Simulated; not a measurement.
# Gd in R-3m, not its usual structure: which magnetic order is lowest, part 2 of 2

Wanted: the moments of Gd in R-3m, not its usual structure and the energy of each order that was tried.

Plane-wave spin-polarised DFT; first run at PBEsol with U = 6 eV on Gd f; each input names its own settings.

So far, largest site moment (μB): step 2 (start 1: ferro +++) 7.49; step 3 (run 2 (ferri +−−)) 7.44; step 4 (run 3 (antiferro q=(1/2,1/2,1/2) +−−++−)) 7.51.

This is not the structure that Gd takes at ambient pressure and room temperature (hexagonal, No. 194); it is a model or a phase of other conditions.

### Step 5. Start 4: antiferro q=(1/2,1/2,1/2) +−+−+−

Level of this step: PBEsol with U = 6 eV on Gd f; plane-wave spin-polarised DFT, collinear, default PAW files, self-consistent single point.

A self-consistent run from these starting moments shows which magnetic state they lead to.

This order needs a doubled cell of 6 atoms.

input.yaml reads:

```yaml
crystal:
  lattice:
    - [3.6497123836, 2.1071624272, 17.80478154]
    - [0.0, 2.1071624272, 17.80478154]
    - [1.8248561918, -1.0535812135, 17.80478154]
  atoms:
    - { symbol: Gd, position: [0.0, 0.0, 0.0], spin: 7.0 }
    - { symbol: Gd, position: [0.5, 0.0, 0.0], spin: -7.0 }
    - { symbol: Gd, position: [0.88854445, 0.2229111, 0.2229111], spin: 7.0 }
    - { symbol: Gd, position: [0.38854445, 0.2229111, 0.2229111], spin: -7.0 }
    - { symbol: Gd, position: [0.61145555, 0.7770889, 0.7770889], spin: 7.0 }
    - { symbol: Gd, position: [0.11145555, 0.7770889, 0.7770889], spin: -7.0 }
magnetization:
  spin_polarized: true
kpoints:
  mp_grid: { grid: [6, 12, 12] }
hamiltonian:
  xc: pbesol
  hubbard:
    sites: [{ species: Gd, l: f, u_eff: 6.0 }]
    projectors: ortho-atomic
scf:
  occupations: { method: fermi_dirac, width: 0.1 }
  lower_state_search: "off"
checkpoint:
  write: ground.run
  compress: false
  write_wavefunctions: false
  write_every: 100000
```

On the command line:

```bash
dft run input.yaml --threads 4 --pin off --max-ram 8192MiB --backend cpu --events-out ev --progress --plain --runs-dir out
```

Numbers of over 12 decimals in the logs are rounded to 6 here.

Output:

```text
[...]
Crystal: 6 atoms, lattice volume = 205.392 Å³
Basis set: ecut = 420 eV, 3965 PW (Γ), FFT grids on a1−a3, a2−a3, a3
Bands: 90, of which v1, the nominal top of the filled ones, is band 54 counted from 1 (53 counted from 0)
Symmetry: 6 space group operations
[...]
k-points: 98 of 864 (time reversal used)
[...]
Per-site moments (μB) at R_I (Å): [(7.396328, 1.495113), (-7.396328, 1.495113), (7.482957, 1.495113), (-7.482957, 1.495113), (7.486996, 1.495113), (-7.486996, 1.495113)]
Free energy (F): -55367.052457 eV
[...]
Internal energy: -55366.789792 eV  (E = F + TS)
E sigma→0 (E₀):  -55366.921124 eV
Entropy (-TS):   -0.262665 eV (-43.778 meV/atom)
Fermi energy:    11.717593 eV
[...]
Occupation matrices written to <dir>
[key lines of the parts left out:]
SCF converged after 21 iterations
Magnetization: 0.0000 μB (54.0000 up, 54.0000 down)
```

Wall time 3.5 min (4 threads of Arm Neoverse V1, shared host); peak memory 3.1 GiB; 14 min of CPU time.

The run ends antiferromagnetic, with moments up to 7.49 μB, 4.44 meV an atom below the first run in free energy.

### Step 6. Order 5, typed as antiferro q=(0,1/2,1/2) +−+−−+

The cell is doubled to 6 atoms to hold this order.

This run holds the same structure in another cell (a 18.297 → 9.148 Å, b 17.929 → 18.297 Å, β 11.5 → 20.1°, γ 11.5 → 23.0°).

input.yaml, the sections that differ from step 5:

```yaml
crystal:
  lattice:
    - [1.8248561918, 1.0535812136, 8.90239077]
    - [-3.6497123836, 2.1071624272, 17.80478154]
    - [-1.8248561918, -1.0535812135, 17.80478154]
  atoms:
    - { symbol: Gd, position: [0.0, 0.0, 0.0], spin: 7.0 }
    - { symbol: Gd, position: [0.0, 0.5, 0.0], spin: -7.0 }
    - { symbol: Gd, position: [0.2229111, 0.0, 0.2229111], spin: 7.0 }
    - { symbol: Gd, position: [0.2229111, 0.5, 0.2229111], spin: -7.0 }
    - { symbol: Gd, position: [0.7770889, 0.0, 0.7770889], spin: -7.0 }
    - { symbol: Gd, position: [0.7770889, 0.5, 0.7770889], spin: 7.0 }
kpoints:
  mp_grid: { grid: [12, 6, 12] }
# magnetization, hamiltonian, scf, checkpoint: as in step 5
```

Output:

```text
basis.fft_grid_basis auto: the FFT boxes are laid along the combinations [[1, 0, 0], [0, 1, -1], [-2, 0, 1]] of the cell's own vectors, 9.148, 3.650 and 6.321 Å long. The dense box has 64×25×45 points. Along the cell's own vectors, as sized, it would have 64×125×120, 13.33 times as many. basis.fft_grid_basis: typed keeps the cell's own vectors: state it where this run's energies or levels are differenced outside the engine with another run's, or held beside a run that keeps those vectors.
Engine: dft, aarch64-unknown-linux-gnu
Pseudopotentials: kind: paw
[...]
Mixer restart at iter 15: flushing history
spin-set hold released at iteration 15 (site moments' squared step at or under half its running peak, from the soft ceiling on): the magnetisation degrees of freedom join the quasi-Newton model from the next iteration; the mixer history was flushed
SCF iter  16: F=—  HF=-55366.943152 eV  |F-HF|=—  |Δ(HF+E_count)|=   1.97e-3  Δρ=2.36e-4 (↑2.36e-4 ↓2.36e-4)  dr2=2.22e-6  dr2_m=1.04e-4  M=0.000 μB ∫|m|=45.311 μB  β_m=0.65  ethr=5.27e-10  ⟨swp⟩=3.6  Hψ=103956  notcnv=0  defer=640
Error: SIGTERM received: cancelled by the caller after 16 completed SCF iterations
```

Wall time 8.2 min (4 threads); peak memory 7.4 GiB.

Residual by cycle:

cycle, log10 residual and a bar from the least value:
```
        1        0.9 ##############################
        2        0.5 ############################
        4       -1.3 ####################
        5       -1.6 ###################
        6       -1.7 ##################
        8       -2.6 ##############
        9       -4.0 ########
       11       -4.0 ########
       12       -4.8 ####
       13       -5.1 ###
       15       -5.7 
       16       -5.7
```

The run was cut off at its time limit.

After 16 cycles the residual stands at 2.2e-6.

The program's message: “Error: SIGTERM received: cancelled by the caller after 16 completed SCF iterations”

### Step 7. Energies of the orders

Lowest of the starts tried; no proof of the ground state. Ranking, by row:

```csv
typed order,final state,order kept,energy over the lowest (meV an atom),energy (meV a magnetic atom),largest moment (μB),net moment (μB a cell),atoms
"antiferro q=(1/2,1/2,1/2) +-+-+-",antiferromagnetic,yes,0,0,7.487,0,6
ferro +++,ferromagnetic,yes,4.439,4.439,7.489,23.34,3
ferri +--,ferrimagnetic,yes,6.51,6.51,7.436,-7.768,3
"antiferro q=(1/2,1/2,1/2) +--++-",antiferromagnetic,yes,10.32,10.32,7.514,0,6
```

### Step 8. What came out

| Item | Value |
| --- | --- |
| lowest state found | antiferromagnetic (typed antiferro q=(1/2,1/2,1/2) +−+−+−) |
| largest site moment in that state | 7.49 μB |
| net moment a cell in that state | 0 μB |
| next state | ferromagnetic, 4.44 meV a magnetic atom higher |

Of the runs that finished, the antiferromagnetic state from the start «antiferro q=(1/2,1/2,1/2) +−+−+−» lies lowest, with moments up to 7.49 μB, 4.4 meV a magnetic atom below the next, a ferromagnetic state. The moments on Gd change by no more than 2 % between the orders, so they keep their size. Not in the ranking, since the run did not finish: «antiferro q=(0,1/2,1/2) +−+−−+». These are free energies at a smearing of 0.1 eV; extrapolated to zero width the step to the next state is 5.62 meV a magnetic atom.

To bear in mind: Only free energies at a smearing of 0.1 eV are compared; with states at the Fermi level the differences shift at zero width. Only 4 distinct end states were reached, which is no proof of the ground state: further patterns and wavevectors are not in the ranking. The cell is a computed entry of a database, at its computed volume; whether it is the phase that this substance takes at low temperature was not checked, so the results belong to this structure alone. The program's own search for lower states was off in the run that this rests on. The 4f shell is half filled, so it carries no orbital moment to first order.

[Logs and program files are shortened in this print: banners, set-up blocks, solver, clock and traceback lines can be left out without a mark of their own.]

[Logs are printed without paths, hosts, clocks, repeated set-up lines and the standing remarks that a program may print on its own settings, such as how far it seeks lower states.]

[Hosts, paths, dates, database ids (printed as entryN), source tags and the programs' standing remarks are cut or masked in the printed files.]

[Where a cell is said to come from a database of computed structures, the database is the Materials Project.]
